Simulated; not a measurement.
## Bands by layer and vacuum level of the (211) face of bcc Mo (12-atom slab)

Aim: the bands that angle-resolved photoemission would see on the (211) face of bcc Mo (12-atom slab), and the vacuum level.

Main program and level: unnamed code; DFT, PBEsol, plane-wave PAW, default files, scalar-relativistic.

## (1) Starting point

The cell holds 12 atoms: 12 Mo. Its edges and angles: a = 5.218 Å, b = 7.037 Å, c = 27.132 Å, α = 90.0°, β = 90.0°, γ = 160.7°. It derives from Mo. How the cell was made: stoichiometric; both faces alike. Regions: L1, 1 atom (1 Mo); L2, 1 atom (1 Mo); L3, 1 atom (1 Mo); mid, 2 atoms (2 Mo); rest, 7 atoms (7 Mo). Vacuum lies along c.

## (2) Relaxation

The cut or typed positions aren't at rest, and spectra shift with geometry, so the relaxation comes first. 4 atoms are held to stand for the bulk.

File input.yaml:

```yaml
crystal:
  lattice:
    - [5.2184271945, 0.0, 0.0]
    - [-6.6416346112, 2.3240879794, 0.0]
    - [0.0, 0.0, 27.1315676467]
  atoms:
    - { symbol: Mo, position: [0.083333333, 0.083333333, 0.76042667] }
    - { symbol: Mo, position: [0.75, 0.25, 0.713076367] }
    - { symbol: Mo, position: [0.416666667, 0.416666667, 0.665726063] }
    - { symbol: Mo, position: [0.083333333, 0.583333333, 0.618375759] }
    - { symbol: Mo, position: [0.75, 0.75, 0.571025456] }
    - { symbol: Mo, position: [0.416666667, 0.916666667, 0.523675152] }
    - { symbol: Mo, position: [0.083333333, 0.083333333, 0.476324848] }
    - { symbol: Mo, position: [0.75, 0.25, 0.428974544] }
    - { symbol: Mo, position: [0.416666667, 0.416666667, 0.381624241] }
    - { symbol: Mo, position: [0.083333333, 0.583333333, 0.334273937] }
    - { symbol: Mo, position: [0.75, 0.75, 0.286923633] }
    - { symbol: Mo, position: [0.416666667, 0.916666667, 0.23957333] }
kpoints:
  mp_grid: { grid: [18, 18, 1] }
scf:
  occupations: { method: fermi_dirac, width: 0.05 }
  n_extra_bands: 11
hamiltonian:
  xc: pbesol
  pseudopotentials: { kind: paw }
output:
  forces: true
  write_potential: true
  volumetric_format: []
relax:
  f_tol: 0.03
  max_steps: 45
  constraints: [{ sites: [4, 5, 6, 7] }]
```

Launch:

```
> dft run input.yaml --threads 4 --pin off --max-ram 12288MiB --backend cpu --events-out ev --progress --plain --runs-dir out
```

The runs that follow: layer-resolved bands, DOS and potential. Settings of the main run: cutoff 420 eV, 22×22×1 k-mesh, Fermi-Dirac occupations, smearing width 0.05 eV, photon energies (21.2, 150, 1486.7, 5414.7) eV, gaussian fwhm 0.45 eV, lorentzian fwhm at zero 0.05 eV, lorentzian slope 0.05 eV per eV, sample temperature 300 K, light linear, analyser angle 30 deg from the beam (unpolarised) or the polarisation (linear), emission gaussian fwhm 0.3 eV, DOS method Gaussian, spectral half width 0.1 eV, supercell matrix ([1, 0, 0], [0, 1, 0], [0, 0, 1]), paw.

Before running: what should come out for the work function?

The Fermi level of the (211) face of bcc Mo (12-atom slab) lies 4.18 eV below the vacuum. Only the strongest levels a point were stored, too few to count surface states. In the main run, from 1486.7 eV towards hard X-rays the Mo 5s share grows by 20 points, as its cross section falls more slowly with photon energy than those of the shells it gains on.

| Property | Result |
| --- | --- |
| work function | 4.18 eV |
| Mo 4d centre of the filled part above −10 eV, from the plotted curve, middle | -2.79 eV |
| Mo 4d centre of the filled part above −10 eV, from the plotted curve, layer 1 | -2.17 eV |
| Mo 4d centre of the filled part above −10 eV, from the plotted curve, layer 3 | -3.03 eV |

The slab's own atoms span 13.7 Å, so bulk bands appear as a few quantum-well levels, and states of the two faces can mix.

Measured cost of the runs behind these results (PBEsol, Mo, 12 atoms, cutoff 420 eV), all on 4 threads of Intel Xeon Platinum 8488C (Sapphire Rapids), shared host:

| run | k-mesh | wall time |
| --- | --- | --- |
| relaxation of atoms | 18×18×1 | 2.8 min |
| SCF, states at listed k-points, fields at the nuclei and DOS | 22×22×1 | 66 s |

[Logs are printed without paths, hosts, clocks, repeated set-up lines and the standing remarks that a program may print on its own settings, such as how far it seeks lower states.]

[Hosts, paths, dates, database ids (printed as entryN), source tags and the programs' standing remarks are cut or masked in the printed files.]

[Maps of the electrostatic potential energy from the program leave out the sawtooth potential of an applied field or a dipole correction, so their vacuum need not be flat; work functions include it.]
